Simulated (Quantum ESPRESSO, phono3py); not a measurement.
# MgO (Fm-3m): thermal conductivity from displaced supercells, part 10 of 11

Aim: the lattice thermal conductivity of MgO, from forces on displaced supercells.

Experimental results on record:
- thermal conductivity 60 W/m/K near room temperature (given in “Combining the AFLOW GIBBS and Elastic Libraries to efficiently and robustly screen thermo-mechanical properties of solids”, 2017, arXiv:1611.05714)
- thermal conductivity 60 W/m/K near room temperature (given in “Predicting the lattice thermal conductivity of solids by solving the Boltzmann transport equation: AFLOW - AAPL an automated, accurate and efficient framework”, 2017, arXiv:1611.05481)

Quantum ESPRESSO 7.5 and phono3py 4.10.0; DFT LDA, scalar-relativistic, plane waves, GBRV ultrasoft pseudopotentials (the session's first sound run).

So far, κ at 300 K (W/m/K): step 11 (relaxation-time solution, third order supercell 3×3×3, pair …) 61.1; step 22 (q-mesh of the transport sums 19×19×19, solver LBTE) 68.9; step 23 (solver RTA with coherences (SMM19)) 61.3; step 24 (delta function Gaussian, sigma 0.01 THz) 60.0; step 25 (delta function Gaussian, sigma 0.1 THz) 60.6.

The database entry behind the starting cell differs from later determinations by our own check (about 0.1 % long), so it need not match the best structure at ambient conditions.

## (26) Two-phonon phase space, third order supercell 3×3×3, pair cutoff 3.754 Å

Level of this step: DFT LDA, scalar-relativistic, plane waves, GBRV ultrasoft pseudopotentials; phono3py on Quantum ESPRESSO's forces (phono3py).

The two-phonon density of states counts the channels open to a mode, without matrix elements.

Input file phono3py.yaml:

```yaml
phono3py:
  version: "4.10.0"
  frequency_unit_conversion_factor: 15.633302
  symmetry_tolerance: 1.00000e-05

physical_unit:
  atomic_mass: "AMU"
  length: "angstrom"
  force: "eV/angstrom"

space_group:
  type: "Fm-3m"
  number: 225
  Hall_symbol: "-F 4 2 3"

primitive_matrix:
- [  1.000000000000000,  0.000000000000000,  0.000000000000000 ]
- [  0.000000000000000,  1.000000000000000,  0.000000000000000 ]
- [  0.000000000000000,  0.000000000000000,  1.000000000000000 ]

supercell_matrix:
- [   3,   0,   0 ]
- [   0,   3,   0 ]
- [   0,   0,   3 ]

# [primitive_cell block left out]
unit_cell:
  lattice:
  - [     0.000000000000000,     2.081000000000000,     2.081000000000000 ] # a
  - [     2.081000000000000,     0.000000000000000,     2.081000000000000 ] # b
  - [     2.081000000000000,     2.081000000000000,     0.000000000000000 ] # c
  points:
  - symbol: Mg # 1
    coordinates: [  0.000000000000000,  0.000000000000000,  0.000000000000000 ]
    mass: 24.305000
    reduced_to: 1
  - symbol: O # 2
    coordinates: [  0.500000000000000,  0.500000000000000,  0.500000000000000 ]
    mass: 15.999400
    reduced_to: 2

# [supercell block left out]
phonon_supercell_matrix:
- [   3,   0,   0 ]
- [   0,   3,   0 ]
- [   0,   0,   3 ]

# [phonon_primitive_cell block left out]
# [phonon_supercell block left out]
nac:
  born_effective_charge:
  - # 1 (Mg)
    - [  1.971350000000000,  0.000000000000000,  0.000000000000000 ]
    - [  0.000000000000000,  1.971350000000000,  0.000000000000000 ]
    - [  0.000000000000000,  0.000000000000000,  1.971350000000000 ]
  - # 2 (O)
    - [ -1.971350000000000,  0.000000000000000,  0.000000000000000 ]
    - [  0.000000000000000, -1.971350000000000,  0.000000000000000 ]
    - [  0.000000000000000,  0.000000000000000, -1.971350000000000 ]
  dielectric_constant:
    - [  3.187400000000000,  0.000000000000000,  0.000000000000000 ]
    - [  0.000000000000000,  3.187400000000000,  0.000000000000000 ]
    - [  0.000000000000000,  0.000000000000000,  3.187400000000000 ]
  unit_conversion_factor: 14.399652
```

Started as:

```sh
$ phono3py phono3py.yaml --mesh 29 29 29 --jdos --gp 0 --num-freq-points 80
```

The program printed:

```text
[banner, memory and clock lines left out]
Rust backend (phonors) using rayon (8 threads).
Running in phono3py.load mode.
Spglib version 2.8.0
----------------------------- General settings -----------------------------
Run mode: jdos
HDF5 data compression filter: gzip
Crystal structure was read from "phono3py.yaml".
Supercell (dim): [3 3 3]
Phonon supercell (dim-fc2): [3 3 3]
Primitive matrix:
  [1. 0. 0.]
  [0. 1. 0.]
  [0. 0. 1.]
Spacegroup: Fm-3m (225)
Use -v option to watch primitive cell, unit cell, and supercell structures.
NAC parameters were read from "phono3py.yaml".
fc3 was read from "fc3.hdf5".
fc2 was read from "fc2.hdf5".
----------------------------- Force constants ------------------------------
Max drift of fc3: 0.00000000 (zzz) 0.00000000 (zzz) 0.00000000 (zzz)
Max drift of fc2: 0.00000000 (xx) -0.00000000 (xx)
--------------------------- Calculation settings ---------------------------
Non-analytical term correction (NAC): True
NAC unit conversion factor:  14.39965
BZ integration: Tetrahedron-method
Cutoff frequency: 0.01
Number of frequency sampling points: 80
Mesh sampling: [ 29 29 29 ]
Generating grid system ... [ 29 29 29 ]
  PRB 50, 13035(R) (1994), PRB 55, 10355 (1997)
  G-cutoff distance: 1.58, Number of G-points: 307, Lambda: 0.29
--------------------------------- Joint DOS ---------------------------------
Running harmonic phonon calculations...
======================= Grid point 0 (1/1) =======================
q-point: ( 0.00  0.00  0.00)
Number of triplets: 680
Frequency
  -0.000
  -0.000
   0.000
  12.276
  12.276
  12.276
Tetrahedron method is used.
Calculations at 80 frequency points are divided into 8 batches.
1/8: [ 1  2  3  4  5  6  7  8  9 10]
2/8: [11 12 13 14 15 16 17 18 19 20]
3/8: [21 22 23 24 25 26 27 28 29 30]
4/8: [31 32 33 34 35 36 37 38 39 40]
5/8: [41 42 43 44 45 46 47 48 49 50]
6/8: [51 52 53 54 55 56 57 58 59 60]
7/8: [61 62 63 64 65 66 67 68 69 70]
8/8: [71 72 73 74 75 76 77 78 79 80]
JDOS is written into "jdos-m292929-g0.dat".
```

Run time: 2 s. Hardware: 8 threads of Arm Neoverse N1, shared host.

The joint density of states at Gamma by frequency; read off at these points:

```
frequency (THz)  absorption class (1/THz)  decay class (1/THz)
            0.0                         0                    0
            1.1                      4.84               7.0e-4
            2.2                      3.24              0.00379
            3.3                      4.58              0.00969
            3.8                      5.28               0.0129
            4.9                      3.53               0.0221
            6.0                      2.21               0.0336
            7.1                      1.71               0.0473
            8.2                      1.40               0.0646
            9.3                     0.608               0.0847
           10.4                     0.402                0.110
           11.5                     0.282                 0.14
           12.6                     0.215                0.178
           14.2                     0.146                0.297
           15.3                      0.11                0.443
           16.4                    0.0794                0.684
           17.5                    0.0532                 1.32
           18.6                    0.0312                 1.36
           19.6                    0.0140                 1.72
           20.7                         0                 2.06
           22.4                         0                 2.52
           23.5                         0                 2.54
           24.6                         0                 2.73
           25.6                         0                 4.80
           26.7                         0                 4.68
           27.8                         0                 1.85
           28.9                         0                 1.42
           30.6                         0                 2.01
           31.6                         0                0.815
           32.7                         0                0.618
           33.8                         0                0.241
           34.9                         0                0.120
           36.0                         0               0.0877
           37.1                         0               0.0725
           38.2                         0               0.0610
           39.8                         0               0.0456
           40.9                         0               0.0348
           42.0                         0               0.0227
           43.1                         0                    0
```

Distinct peaks of the joint density of states at Gamma (absorption class) stand at 1.1 and 3.8 THz; the one at 3.82 THz is strongest.

## (27) Without the dipole term, third order supercell 3×3×3, pair cutoff 3.754 Å

Dropping the dipole term tests how much its part of the interpolation matters for κ.

phono3py.yaml is that of step 26.

Started as:

```sh
$ phono3py phono3py.yaml --mesh 25 25 25 --br --isotope --nonac --ts 100 300 600
```

The program printed:

```text
Rust backend (phonors) using rayon (8 threads).
Running in phono3py.load mode.
Spglib version 2.8.0
----------------------------- General settings -----------------------------
Run mode: conductivity-RTA
HDF5 data compression filter: gzip
Crystal structure was read from "phono3py.yaml".
Supercell (dim): [3 3 3]
Phonon supercell (dim-fc2): [3 3 3]
Primitive matrix:
  [1. 0. 0.]
  [0. 1. 0.]
  [0. 0. 1.]
Spacegroup: Fm-3m (225)
Use -v option to watch primitive cell, unit cell, and supercell structures.
fc3 was read from "fc3.hdf5".
fc2 was read from "fc2.hdf5".
----------------------------- Force constants ------------------------------
Max drift of fc3: 0.00000000 (zzz) 0.00000000 (zzz) 0.00000000 (zzz)
Max drift of fc2: 0.00000000 (xx) -0.00000000 (xx)
--------------------------- Calculation settings ---------------------------
BZ integration: Tetrahedron-method
Temperature:  100.0  300.0  600.0
Cutoff frequency: 0.01
Mesh sampling: [ 25 25 25 ]
Generating grid system ... [ 25 25 25 ]
fc3-r2q-transformation over three atoms: True
--------------------------- Phonon calculations ----------------------------
Running harmonic phonon calculations...
-------------------- Lattice thermal conductivity (RTA) --------------------
Running heat capacity calculations...
Running velocity calculations...
Running isotope scattering calculations with tetrahedron method...
======================= Grid point 0 (1/455) =======================
q-point: ( 0.00  0.00  0.00)
Boundary mean free path (millimeter): 1000.000
Mass variance parameters: 7.40e-04 3.36e-05
Number of triplets: 455
Frequency     group velocity (x, y, z)     |gv|
  -0.000   (   0.000    0.000    0.000)    0.000
  -0.000   (   0.000    0.000    0.000)    0.000
  -0.000   (   0.000    0.000    0.000)    0.000
  12.276   (   0.000    0.000    0.000)    0.000
  12.276   (   0.000    0.000    0.000)    0.000
  12.276   (   0.000    0.000    0.000)    0.000
======================= Grid point 1 (2/455) =======================
q-point: ( 0.04  0.00  0.00)
Boundary mean free path (millimeter): 1000.000
Mass variance parameters: 7.40e-04 3.36e-05
Number of triplets: 1469
Frequency     group velocity (x, y, z)     |gv|
   1.036   ( -35.681   35.681   35.681)   61.802
   1.036   ( -35.681   35.681   35.681)   61.802
   1.463   ( -50.832   50.832   50.832)   88.044
  12.276   (   0.065   -0.065   -0.065)    0.112
  12.276   (   0.065   -0.065   -0.065)    0.112
  12.558   ( -19.146   19.146   19.146)   33.161
[452 grid points left out]
======================= Grid point 4107 (455/455) =======================
q-point: ( 0.72  0.48  0.24)
Boundary mean free path (millimeter): 1000.000
Mass variance parameters: 7.40e-04 3.36e-05
Number of triplets: 4069
Frequency     group velocity (x, y, z)     |gv|
  10.415   (  -0.000   -0.168   18.658)   18.658
  11.040   (   0.000   31.439    1.384)   31.470
  11.455   (   0.000  -24.703  -21.753)   32.916
  13.276   (   0.000   -1.048    5.842)    5.935
  14.955   (   0.000   25.943    1.908)   26.013
  15.255   (  -0.000  -27.488   -6.353)   28.213
=================== End of collection of collisions ===================
----------- Thermal conductivity (W/m-k) with tetrahedron method -----------
#  T(K)        xx         yy         zz         yz         xz         xy
  100.0     271.775    271.775    271.775      0.000     -0.000     -0.000
  300.0      72.509     72.509     72.509      0.000     -0.000     -0.000
  600.0      40.512     40.512     40.512      0.000     -0.000     -0.000

Thermal conductivity related properties were written into
"kappa-m252525.hdf5".
Summary of calculation was written in "phono3py.yaml".
```

The job ended after 3.7 min (8 threads).

This step gave:

| Item | Value |
| --- | --- |
| κ at 300 K | 72.51 W/m/K |
| κ xx, yy, zz at 300 K | 72.51, 72.51, 72.51 W/m/K |

W/m/K. Kappa, by row:

```
T (K)     xx     yy     zz  yz  xz  xy
  100  271.8  271.8  271.8   0   0   0
  300  72.51  72.51  72.51   0   0   0
  600  40.51  40.51  40.51   0   0   0
```

κ at 300 K goes from 61.1 to 72.5 W/(m K). Only the interpolation between the solved wavevectors changes, and the fewer these are, the more it matters.

## (28) A changed mass, third order supercell 3×3×3, pair cutoff 3.754 Å

Changing one mass at fixed force constants separates the effect of mass from that of bonding.

phono3py.yaml is that of step 27.

Started as:

```sh
$ phono3py phono3py.yaml --mesh 25 25 25 --br --mass 24.305 19.999 --ts 100 300 600
```

The program printed:

```text
[banner, memory and clock lines left out]
Rust backend (phonors) using rayon (8 threads).
Running in phono3py.load mode.
Spglib version 2.8.0
----------------------------- General settings -----------------------------
Run mode: conductivity-RTA
HDF5 data compression filter: gzip
Crystal structure was read from "phono3py.yaml".
Supercell (dim): [3 3 3]
Phonon supercell (dim-fc2): [3 3 3]
Primitive matrix:
  [1. 0. 0.]
  [0. 1. 0.]
  [0. 0. 1.]
Spacegroup: Fm-3m (225)
Use -v option to watch primitive cell, unit cell, and supercell structures.
NAC parameters were read from "phono3py.yaml".
fc3 was read from "fc3.hdf5".
fc2 was read from "fc2.hdf5".
----------------------------- Force constants ------------------------------
Max drift of fc3: 0.00000000 (zzz) 0.00000000 (zzz) 0.00000000 (zzz)
Max drift of fc2: 0.00000000 (xx) -0.00000000 (xx)
--------------------------- Calculation settings ---------------------------
Non-analytical term correction (NAC): True
NAC unit conversion factor:  14.39965
BZ integration: Tetrahedron-method
Temperature:  100.0  300.0  600.0
Cutoff frequency: 0.01
Mesh sampling: [ 25 25 25 ]
Generating grid system ... [ 25 25 25 ]
fc3-r2q-transformation over three atoms: True
--------------------------- Phonon calculations ----------------------------
  PRB 50, 13035(R) (1994), PRB 55, 10355 (1997)
  G-cutoff distance: 1.58, Number of G-points: 307, Lambda: 0.29
Running harmonic phonon calculations...
-------------------- Lattice thermal conductivity (RTA) --------------------
Running heat capacity calculations...
Running velocity calculations...
======================= Grid point 0 (1/455) =======================
q-point: ( 0.00  0.00  0.00)
Boundary mean free path (millimeter): 1000.000
Number of triplets: 455
Frequency     group velocity (x, y, z)     |gv|
  -0.000   (   0.000    0.000    0.000)    0.000
   0.000   (   0.000    0.000    0.000)    0.000
   0.000   (   0.000    0.000    0.000)    0.000
  11.512   (   0.000    0.000    0.000)    0.000
  11.512   (   0.000    0.000    0.000)    0.000
  11.512   (   0.000    0.000    0.000)    0.000
======================= Grid point 1 (2/455) =======================
q-point: ( 0.04  0.00  0.00)
Boundary mean free path (millimeter): 1000.000
Number of triplets: 1469
Frequency     group velocity (x, y, z)     |gv|
   0.874   ( -30.282   30.282   30.282)   52.451
   0.874   ( -30.282   30.282   30.282)   52.451
   1.579   ( -54.620   54.620   54.620)   94.604
  11.500   (   0.866   -0.866   -0.866)    1.500
  11.500   (   0.866   -0.866   -0.866)    1.500
  20.105   (   1.713   -1.713   -1.713)    2.967
[452 grid points left out]
======================= Grid point 4107 (455/455) =======================
q-point: ( 0.72  0.48  0.24)
Boundary mean free path (millimeter): 1000.000
Number of triplets: 4069
Frequency     group velocity (x, y, z)     |gv|
  10.442   (   0.000    1.384   17.954)   18.007
  11.140   (  -0.000   25.847    1.594)   25.897
  11.453   (   0.000  -15.886  -11.275)   19.480
  11.948   (   0.000   -6.485   -4.371)    7.820
  13.652   (   0.000   16.096    1.986)   16.218
  13.832   (  -0.000  -16.738   -2.290)   16.894
=================== End of collection of collisions ===================
----------- Thermal conductivity (W/m-k) with tetrahedron method -----------
#  T(K)        xx         yy         zz         yz         xz         xy
  100.0     369.714    369.714    369.714      0.000     -0.000     -0.000
  300.0      93.059     93.059     93.059      0.000     -0.000     -0.000
  600.0      46.942     46.942     46.942      0.000     -0.000     -0.000

Thermal conductivity related properties were written into
"kappa-m252525.hdf5".
Summary of calculation was written in "phono3py.yaml".
```

Run time: 3.2 min. Hardware: 8 threads.

This step gave:

```
κ at 300 K            : 93.06 W/m/K
κ xx, yy, zz at 300 K : 93.06, 93.06, 93.06 W/m/K
```

W/m/K. Kappa, by row:

```
T (K)     xx     yy     zz  yz  xz  xy
  100  369.7  369.7  369.7   0   0   0
  300  93.06  93.06  93.06   0   0   0
  600  46.94  46.94  46.94   0   0   0
```

Without isotope scattering in either run, κ at 300 K goes from 72.8 to 93.1 W/(m K).

(Part 10 of 11 ends here.)

[Logs are printed without paths, hosts, clocks, repeated set-up lines and the standing remarks that a program may print on its own settings, such as how far it seeks lower states.]

[Hosts, paths, dates, database ids (printed as entryN), source tags and the programs' standing remarks are cut or masked in the printed files.]

[A step with changed settings may run another functional than the one named; its input shows which.]

[Of the runs on displaced cells, only some may be shown.]
